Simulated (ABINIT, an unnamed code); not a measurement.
MgH2 (P4_2/mnm), treated twice.

It takes space group P4_2/mnm (No. 136, tetragonal). Conventional cell: a = 4.517 Å, b = 4.517 Å, c = 3.020 Å, α = 90.00°, β = 90.00°, γ = 90.00°. Nearest to Mg lie 6 H at 1.95 Å. Nearest to H lie 3 Mg at 1.95 Å. Farther neighbours are not listed.

```xyz
6
Lattice="4.5168 0.0000 0.0000 0.0000 4.5168 0.0000 0.0000 0.0000 3.0205" Properties=species:S:1:pos:R:3 pbc="T T T"
Mg    0.0000    0.0000    0.0000
Mg    2.2584    2.2584    1.5102
H     1.3821    1.3821    0.0000
H     0.8763    3.6405    1.5102
H     3.1347    3.1347    0.0000
H     3.6405    0.8763    1.5102
```

The cell and positions come from the Crystallography Open Database and are kept as given unless a step says otherwise.

The first (ABINIT, G0W0 on PBE, norm-conserving files, 4×4×4 mesh, 173 bands, screening to 176.9 eV, Godby-Needs plasmon pole) moved the gap on the mesh from 3.90 eV to 5.94 eV.

What gap does the second give (ABINIT, one-shot COHSEX on PBE, norm-conserving files, 4×4×4 mesh, 173 bands, screening to 176.9 eV, static)?

7.08 eV, that is +1.14 eV from the first. The static limit lacks the factor Z and usually overshoots.

A denser mesh or path gives a starting gap of 3.76 eV: the GW mesh misses a band edge, so its gaps are not the fundamental one.

The 4×4×4 mesh is coarse for this cell, which bears on the long-range parts of exchange and screening.

Wall times in the study that this comes from, which may hold more runs than are used here (ABINIT, PBE, MgH2, 6 atoms, cutoff 38 Ha), all on 8 MPI ranks of Arm Neoverse V1, shared host:

| run | k-mesh | bands | screening cutoff | frequencies | wall time |
| --- | --- | --- | --- | --- | --- |
| SCF | 4×4×6 | – | – | – | 7.6 s |
| states at fixed density | 4×4×4 | 415 | – | – | 3.3 min |
| screening | 4×4×4 | 173 | 6.5 Ha | plasmon pole | 2 min |
| G0W0 self-energy | 4×4×4 | 173 | 6.5 Ha | plasmon pole | 48 s |
| one-shot COHSEX self-energy | 4×4×4 | 173 | 6.5 Ha | – | 3.5 s |

Each time is that of one step. Some steps read the files of earlier runs, which need not all be listed here.

[Paths, hosts, dates, memory and timing lines, banners, echoed tables and standing remarks are left out of the program output.]

[Logs are printed without paths, hosts, clocks, repeated set-up lines and the standing remarks that a program may print on its own settings, such as how far it seeks lower states.]

[Runs of the session that timed out or met a known fault of the program may be left out.]

[Hosts, paths, dates, database ids (printed as entryN), source tags and the programs' standing remarks are cut or masked in the printed files.]

[G0W0 gaps are taken among the corrected bands and points alone; a level outside them can change the order at an edge.]

[Where the unnamed code stands beside ABINIT at settings called matched, ABINIT's density can come from a denser mesh and the files from another edition; pairs whose starting gaps differed by over 0.03 eV were left out, so agreement reads better than it is.]
